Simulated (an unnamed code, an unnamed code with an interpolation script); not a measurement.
# Settings in Wannier-interpolated G0W0: KSnSb (P6_3mc)

Aim: vary the Wannier model and the GW settings for KSnSb (P6_3mc) and see what the interpolated bands lose.

Calculated with the unnamed code; maximally localised Wannier functions, LDA, plane waves, PAW; PAW set soft_1.

### Step 1. Set-up

Symmetry: P6_3mc, No. 186, hexagonal system. Conventional cell: a = 4.350 Å, b = 4.350 Å, c = 13.141 Å, α = 90.00°, β = 90.00°, γ = 120.00°. Nearest to K lie 3 Sb at 3.55 Å and 3 Sn at 3.65 Å. Sn has 3 Sb at 2.88 Å and 3 K at 3.65 Å nearest. Nearest to Sb lie 3 Sn at 2.88 Å and 3 K at 3.55 Å. Farther neighbours are not listed.

The cell and positions come from the Crystallography Open Database and are kept as given unless a step says otherwise. Spin-orbit coupling is left out unless a step names it.

### Step 2. Wannier model on 12×12×4

Localised functions give a small Hamiltonian that interpolates between mesh points at no cost.

Contents of input.yaml:

```yaml
crystal:
  lattice:
    - [4.35, 0.0, 0.0]
    - [-2.175, 3.7672105065, 0.0]
    - [0.0, 0.0, 13.141]
  atoms:
    - { symbol: K, position: [0.3333333333, 0.6666666667, 0.7018] }
    - { symbol: K, position: [0.6666666667, 0.3333333333, 0.2018] }
    - { symbol: Sn, position: [0.0, 0.0, 0.0] }
    - { symbol: Sn, position: [0.0, 0.0, 0.5] }
    - { symbol: Sb, position: [0.3333333333, 0.6666666667, 0.3923] }
    - { symbol: Sb, position: [0.6666666667, 0.3333333333, 0.8923] }
kpoints:
  mp_grid: { grid: [6, 6, 2] }
hamiltonian:
  xc: lda
  pseudopotentials: { kind: paw, paw: { folder: soft_1 }, xc_functional: pbe }
scf:
  occupations: { method: fixed }
  n_extra_bands: 114
output:
  wannier:
    kmesh: [12, 12, 4]
    projections: [{ species: Sb, l: p, shell: 5 }, { species: Sn, l: p, shell: 5 }]
    minimise: true
    write_hr: true
    seedname: w
    conv_tol: 1.0e-06
    max_iter: 20000
    stability_check: false
    disentanglement:
      window: [2.74, 11.77]
      frozen_window: [2.74, 8.77]
      conv_tol: 1.0e-08
```

On the command line:

```
$ dft run input.yaml --threads 2 --pin off --max-ram 92160MiB --backend cuda --events-out ev --progress --plain --runs-dir out --devices 1 --max-vram 13GiB
```

Numbers of over 12 decimals in the logs are rounded to 6 here.

The log of the run:

```text
scf.n_extra_bands = 114 over 38 filled bands (N_el = 76.0): the run solves 152 bands
GPUs: using 1 of 1 available (devices: 1).
Engine: dft, x86_64-unknown-linux-gnu
Pseudopotentials: kind: paw
Pseudopotential: K, paw, valence charge 9, recommended cutoff 420 eV (normal), soft_1/K.paw
Pseudopotential: Sn, paw, valence charge 14, recommended cutoff 420 eV (normal), soft_1/Sn.paw
Pseudopotential: Sb, paw, valence charge 15, recommended cutoff 420 eV (normal), soft_1/Sb.paw
Functional definition: SPW92
  exchange = slater_x
  correlation = pw_c
device memory: the entry about to start is reckoned to put 3.7 GiB on a device that reports 47.4 GiB free (of which the cap on the GPU budget leaves the run 13.0 GiB)
GPU FFT provider: cuFFT
GPU libraries: cuBLAS 13.8.2, cuFFT 12.4.0, cuSOLVER 12.3.4
Crystal: 6 atoms, lattice volume = 215.346 Å³
Basis set: ecut = 420 eV, 4225 PW (Γ)
Bands: 152, of which v1, the nominal top of the filled ones, is band 38 counted from 1 (37 counted from 0)
Symmetry: 12 space group operations
Space group: P63mc (ITA 186), of the structure as read, at distance tolerance 6.0e-5 Å
k-points: 14 of 72
Non-local potential: K, projectors of the file, l = 0: 3, l = 1: 2, l = 2: 2
Non-local potential: Sn, projectors of the file, l = 0: 2, l = 1: 2, l = 2: 2, l = 3: 1
Non-local potential: Sb, projectors of the file, l = 0: 2, l = 1: 2, l = 2: 2, l = 3: 1
PAW form: soft (Blöchl's): semilocal exchange-correlation on the pseudo side does not see the compensation charge
PAW frozen core: K, regenerated for the run's functional, and the local potential with it (the file was generated under x = pbe(κ = 0.804, μ = 0.219515), c = pbe(β = 0.066725))
PAW frozen core: Sn, regenerated for the run's functional, and the local potential with it (the file was generated under x = pbe(κ = 0.804, μ = 0.219515), c = pbe(β = 0.066725))
PAW frozen core: Sb, regenerated for the run's functional, and the local potential with it (the file was generated under x = pbe(κ = 0.804, μ = 0.219515), c = pbe(β = 0.066725))
PAW one-centre angular grid: K, 110 points (default); XC on 64 Gauss nodes
PAW one-centre angular grid: Sn, 590 points (default); XC on 64 Gauss nodes
PAW one-centre angular grid: Sb, 590 points (default); XC on 64 Gauss nodes
Initial density: superposition of atomic densities (chi_scale 0.1, normalization cell, long waves kept (reshape's long-wave potential 0.04 eV rms))
Initial wavefunctions: pseudopotential atomic-orbital guess
GPU buffer pool allocated for 81000 grid points (all kernels)
GPU transforms: local potential and band sums: pruned to the plane-wave sphere, on 30×30×90
Functional: x = slater, c = lda
[...]
E_local      = -7970.689901  (includes V_loc(G=0)·N_el)
  E_nonlocal   = 1119.750455
  E_hartree    = 3447.418897
  E_xc         = -712.357229
  E_vxc        = -671.324665  (∫ρ·V_xc dr)
  E_paw        = -18729.741399  (= ΣΔE_a)
  E_vpaw       = -1437.555558  (= ΣTr[D̂ρ^β])
  E_aug_tail   = 0.000792  (compensation charges beyond the density's cutoff)
  E_ewald      = -5758.039312
  E_core_change = 2.482404  (= ΣΔE_core)
  E_smearing   = -0.000000  (= −TS)
  E_closure    = -0.000000  (closes the sum)
  Σ components = -27425.521994   (vs F -27425.521994, Δ=0.00e0)
--- Band table (eV; the first three rows and the last of 14) ---
  k-point 0: bands = [... 34 lower, 5.8698, 5.9418, 5.9418, 6.4080, 6.7655, 7.3871, 8.7644, 8.7644, ... 110 higher]
  k-point 1: bands = [... 34 lower, 5.9048, 5.9048, 5.9048, 5.9048, 7.2634, 7.2634, 8.8943, 8.8943, ... 110 higher]
  k-point 2: bands = [... 34 lower, 5.0721, 5.4226, 5.4705, 6.2955, 7.5132, 7.9099, 8.5871, 9.0832, ... 110 higher]
  k-point 13: bands = [... 34 lower, 4.3048, 4.3048, 4.7467, 4.7467, 7.5220, 7.5220, 9.0037, 9.0037, ... 110 higher]
Wannier search: line search 1 of at most 20000: gauge-dependent spread (as the search counts it) 5.6694782 Å², largest recent change 4.5e-1 Å² against conv_tol 1.0e-6 Å², 0 stops escaped
Wannier search: line search 100 of at most 20000: gauge-dependent spread (as the search counts it) 4.4398821 Å², largest recent change 2.8e-5 Å² against conv_tol 1.0e-6 Å², 0 stops escaped
Wannier search: line search 200 of at most 20000: gauge-dependent spread (as the search counts it) 4.4371444 Å², largest recent change 3.2e-5 Å² against conv_tol 1.0e-6 Å², 0 stops escaped
Wannier search: line search 300 of at most 20000: gauge-dependent spread (as the search counts it) 4.4345526 Å², largest recent change 2.5e-5 Å² against conv_tol 1.0e-6 Å², 0 stops escaped
Wannier search: line search 400 of at most 20000: gauge-dependent spread (as the search counts it) 4.4321297 Å², largest recent change 2.3e-5 Å² against conv_tol 1.0e-6 Å², 0 stops escaped
Wannier search: line search 500 of at most 20000: gauge-dependent spread (as the search counts it) 4.4298955 Å², largest recent change 2.5e-5 Å² against conv_tol 1.0e-6 Å², 0 stops escaped
Wannier search: line search 600 of at most 20000: gauge-dependent spread (as the search counts it) 4.4278904 Å², largest recent change 1.9e-5 Å² against conv_tol 1.0e-6 Å², 0 stops escaped
Wannier search: line search 700 of at most 20000: gauge-dependent spread (as the search counts it) 4.4261082 Å², largest recent change 1.6e-5 Å² against conv_tol 1.0e-6 Å², 0 stops escaped
[...]
Wannier search: line search 1900 of at most 20000: gauge-dependent spread (as the search counts it) 4.4171732 Å², largest recent change 2.1e-6 Å² against conv_tol 1.0e-6 Å², 0 stops escaped
Wannier search: line search 2000 of at most 20000: gauge-dependent spread (as the search counts it) 4.4169869 Å², largest recent change 1.9e-6 Å² against conv_tol 1.0e-6 Å², 0 stops escaped
Wannier search: line search 2100 of at most 20000: gauge-dependent spread (as the search counts it) 4.4168346 Å², largest recent change 1.4e-6 Å² against conv_tol 1.0e-6 Å², 0 stops escaped
Wannier search: line search 2200 of at most 20000: gauge-dependent spread (as the search counts it) 4.4167097 Å², largest recent change 1.2e-6 Å² against conv_tol 1.0e-6 Å², 0 stops escaped
[key lines of the parts left out:]
SCF converged after 8 iterations
Free energy (F): -27425.521994 eV
Fermi energy:    6.407971 eV
```

Wall time 67 s (1 × NVIDIA H100 80GB HBM3 (shared by 6 runs) with 2 threads of AMD EPYC 7R13 (Zen 3), shared host); peak memory 2.6 GiB.

The column dr2 measures how far the density is from self-consistency, as an energy; F and HF (Harris–Foulkes) agree once it is small.

Numbers from this step:

| Item | Value |
| --- | --- |
| gauge-invariant spread | 69.54 Å² |
| diagonal spread | 0.4230 Å² |
| off-diagonal spread | 3.994 Å² |
| total spread | 73.95 Å² |
| least projectability | 0.2699 |
| localisation steps | 2280 |
| disentanglement steps | 83 |
| r.m.s. interpolation error | 0.001262 eV |
| r.m.s. error near the gap | 0.001452 eV |

Near the gap the model misses directly solved bands by 1.5 meV r.m.s. and by 12 meV at most in the window tested. This tests the starting bands, not the corrections carried with them.

### Step 3. Wannier model on 6×6×2

input.yaml: that of step 2 with these lines changed.

```diff
@@ -22,3 +22,3 @@
   wannier:
-    kmesh: [12, 12, 4]
+    kmesh: [6, 6, 2]
     projections: [{ species: Sb, l: p, shell: 5 }, { species: Sn, l: p, shell: 5 }]
```

The log of the run:

```text
[...]
GPUs: using 1 of 1 available (devices: 1).
[...]
GPU FFT provider: cuFFT
GPU libraries: cuBLAS 13.8.2, cuFFT 12.4.0, cuSOLVER 12.3.4
Crystal: 6 atoms, lattice volume = 215.346 Å³
Basis set: ecut = 420 eV, 4225 PW (Γ)
Bands: 152, of which v1, the nominal top of the filled ones, is band 38 counted from 1 (37 counted from 0)
Symmetry: 12 space group operations
[...]
k-points: 14 of 72
[...]
GPU buffer pool allocated for 81000 grid points (all kernels)
[...]
SCF iter   1: F=—  HF=-27427.339465 eV  |F-HF|=—  |Δ(HF+E_count)|=         —  Δρ=2.98e-2  dr2=5.09e0  ethr=3.10e-3  ⟨swp⟩=4.4  Hψ=7469  notcnv=0  defer=1563
[...]
SCF iter   8: F=-27425.521994 eV  HF=-27425.521994 eV  |F-HF|=3.47e-8  |Δ(HF+E_count)|=   3.75e-7  Δρ=6.34e-6  dr2=9.12e-8  ethr=1.32e-10  ⟨swp⟩=17.3  Hψ=21469  notcnv=0
SCF 1 converged in 8 iterations: F = -27425.521994 eV  dr2 = 9.12e-8
[...]
NSCF: frozen V_eff on 14 k-points
[...]
SCF converged after 8 iterations
Free energy (F): -27425.521994 eV
[...]
Internal energy: -27425.521994 eV  (E = F + TS)
E sigma→0 (E₀):  -27425.521994 eV
Fermi energy:    6.407971 eV
[...]
--- Band table (eV; the first three rows and the last of 14) ---
  k-point 0: bands = [... 34 lower, 5.8698, 5.9418, 5.9418, 6.4080, 6.7655, 7.3871, 8.7644, 8.7644, ... 110 higher]
  k-point 1: bands = [... 34 lower, 5.9048, 5.9048, 5.9048, 5.9048, 7.2634, 7.2634, 8.8943, 8.8943, ... 110 higher]
  k-point 2: bands = [... 34 lower, 5.0721, 5.4226, 5.4705, 6.2955, 7.5132, 7.9099, 8.5871, 9.0832, ... 110 higher]
  k-point 13: bands = [... 34 lower, 4.3048, 4.3048, 4.7467, 4.7467, 7.5220, 7.5220, 9.0037, 9.0037, ... 110 higher]
[...]
```

Wall time 12 s (1 × NVIDIA H100 80GB HBM3 (shared by 6 runs) with 2 threads); peak memory 1.2 GiB.

This step gave:

```yaml
gauge_invariant_spread: 60.16 Å²
diagonal_spread: 0.3895 Å²
off_diagonal_spread: 5.015 Å²
total_spread: 65.57 Å²
least_projectability: 0.2699
localisation_steps: 362
disentanglement_steps: 30
r_m_s_interpolation_error: 0.01909 eV
r_m_s_error_near_the_gap: 0.01726 eV
```

Near the gap the model misses directly solved bands by 17.3 meV r.m.s. and by 85 meV at most in the window tested. This tests the starting bands, not the corrections carried with them.

Frozen up to 2.27 eV; above it the model need not follow the bands. Electronic bands along the path, in eV, zero at the valence-band top; v1 is the highest filled band, c1 the lowest empty one:

```csv
point,v4,v3,v2,v1,c1,c2,c3,c4
Γ,-0.63,-0.55,-0.55,-0.09,0.27,0.89,2.27,2.27
halfway,-1.41,-1.38,-1.22,-0.56,0.54,1.23,2.17,2.73
M,-1.96,-1.91,-1.60,-1.60,0.70,0.96,1.39,2.03
halfway,-2.39,-2.27,-1.60,-1.55,1.33,1.37,1.98,2.15
K,-2.20,-2.20,-1.80,-1.69,1.11,1.11,2.12,2.90
halfway,-2.14,-2.13,-1.12,-0.61,1.26,1.82,2.19,2.47
Γ,-0.63,-0.55,-0.55,-0.09,0.27,0.89,2.27,2.27
halfway,-0.62,-0.57,-0.57,-0.52,0.54,0.87,2.31,2.31
A,-0.59,-0.59,-0.59,-0.59,0.77,0.77,2.40,2.40
halfway,-1.39,-1.39,-0.84,-0.84,0.80,0.80,2.46,2.46
L,-1.93,-1.93,-1.61,-1.61,0.88,0.88,1.69,1.69
halfway,-2.31,-2.31,-1.58,-1.58,1.37,1.37,2.14,2.14
H,-2.19,-2.19,-1.75,-1.75,1.03,1.03,2.61,2.61
halfway,-2.13,-2.13,-0.82,-0.82,1.43,1.43,2.32,2.32
A,-0.59,-0.59,-0.59,-0.59,0.77,0.77,2.40,2.40
jump to L,-1.93,-1.93,-1.61,-1.61,0.88,0.88,1.69,1.69
halfway,-1.95,-1.92,-1.61,-1.60,0.76,0.95,1.48,1.93
M,-1.96,-1.91,-1.60,-1.60,0.70,0.96,1.39,2.03
jump to H,-2.19,-2.19,-1.75,-1.75,1.03,1.03,2.61,2.61
halfway,-2.19,-2.19,-1.79,-1.71,1.07,1.07,2.27,2.94
K,-2.20,-2.20,-1.80,-1.69,1.11,1.11,2.12,2.90
```

The same for Kohn-Sham, solved directly:

```csv
point,v4,v3,v2,v1,c1,c2,c3,c4
Γ,-0.63,-0.55,-0.55,-0.09,0.27,0.89,2.27,2.27
M,-1.96,-1.91,-1.60,-1.60,0.70,0.96,1.39,2.03
K,-2.20,-2.20,-1.80,-1.69,1.11,1.11,2.12,2.64
Γ,-0.63,-0.55,-0.55,-0.09,0.27,0.89,2.27,2.27
A,-0.59,-0.59,-0.59,-0.59,0.77,0.77,2.40,2.40
L,-1.93,-1.93,-1.61,-1.61,0.88,0.88,1.69,1.69
H,-2.19,-2.19,-1.75,-1.75,1.03,1.03,2.51,2.51
A,-0.59,-0.59,-0.59,-0.59,0.77,0.77,2.40,2.40
L,-1.93,-1.93,-1.61,-1.61,0.88,0.88,1.69,1.69
M,-1.96,-1.91,-1.60,-1.60,0.70,0.96,1.39,2.03
H,-2.19,-2.19,-1.75,-1.75,1.03,1.03,2.51,2.51
K,-2.20,-2.20,-1.80,-1.69,1.11,1.11,2.12,2.64
```

### Step 4. A faulty Wannier input

This step: maximally localised Wannier functions, LDA, plane waves, PAW.

input.yaml: that of step 3 with these lines changed.

```diff
@@ -28,3 +28,3 @@
     conv_tol: 1.0e-06
-    max_iter: 20000
+    max_iter: 3
     stability_check: false
```

On the command line:

```
$ dft run input.yaml --threads 2 --pin off --max-ram 92160MiB --backend cpu --events-out ev --progress --plain --runs-dir out
```

The log of the run:

```text
Error: invalid value for `output.wannier.max_iter`: must be ≥ 5; got 3
```

Run time: 0.29 s. Hardware: 2 threads; peak memory 0.086 GiB.

The input was rejected at the start.

The program's message: “Error: invalid value for `output.wannier.max_iter`: must be ≥ 5; got 3”

The fault put into this input: too few iterations.

### Step 5. G0W0: 6×6×2 mesh, 724 empty bands, screening to 130 eV, PAW set soft_1 files

Now the one-shot GW correction: screening in the RPA, then the self-energy of the levels asked for.

This step: G0W0 on LDA, plane waves, PAW; PAW set soft_1.

input.yaml, the sections that differ from step 4:

```yaml
scf:
  occupations: { method: fixed }
gw:
  n_empty_bands: 724
  ecut_chi: 130.0
  qp_bands: [v6, c4]
  screening: { model: contour_deformation }
# crystal, kpoints, hamiltonian: as in step 4
# output: removed
```

On the command line:

```
$ dft run input.yaml --threads 2 --pin off --max-ram 92160MiB --backend cuda --events-out ev --progress --plain --runs-dir out --devices 1 --max-vram 13GiB
```

The log of the run:

```text
GPUs: using 1 of 1 available (devices: 1).
[...]
GPU FFT provider: cuFFT
GPU libraries: cuBLAS 13.8.2, cuFFT 12.4.0, cuSOLVER 12.3.4
Crystal: 6 atoms, lattice volume = 215.346 Å³
Basis set: ecut = 420 eV, 4225 PW (Γ)
Bands: 46, of which v1, the nominal top of the filled ones, is band 38 counted from 1 (37 counted from 0)
Symmetry: 12 space group operations
[...]
k-points: 14 of 72
[...]
2    42      9.0833    -7.7901    -4.2754   -12.3668  0.7022     9.4065     9.3846  root ?
[...]
13    39      7.5220    -5.9445    -3.4928    -9.5984  0.7263     7.6859     7.6829  root
    13    40      7.5220    -5.9445    -3.4928    -9.5984  0.7263     7.6859     7.6829  root
    13    41      9.0038    -5.7970    -4.1316   -10.1889  0.7107     9.2748     9.2641  root
    13    42      9.0038    -5.7970    -4.1316   -10.1889  0.7107     9.2748     9.2641  root
[key lines of the parts left out:]
SCF converged after 9 iterations
Free energy (F): -27425.521994 eV
Fermi energy:    6.408027 eV
```

It took 2.3 min on 1 × NVIDIA H100 80GB HBM3 (shared by 6 runs) with 2 threads; peak memory 2.4 GiB; 3.3 min of CPU time.

The G0W0 gap on the mesh is 0.544 eV.

(Part 1 of 2 ends here.)

[Paths, hosts, dates, memory and timing lines, banners, echoed tables and standing remarks are left out of the program output.]

[Logs are printed without paths, hosts, clocks, repeated set-up lines and the standing remarks that a program may print on its own settings, such as how far it seeks lower states.]

[Runs of the session that timed out or met a known fault of the program may be left out.]

[Hosts, paths, dates, database ids (printed as entryN), source tags and the programs' standing remarks are cut or masked in the printed files.]
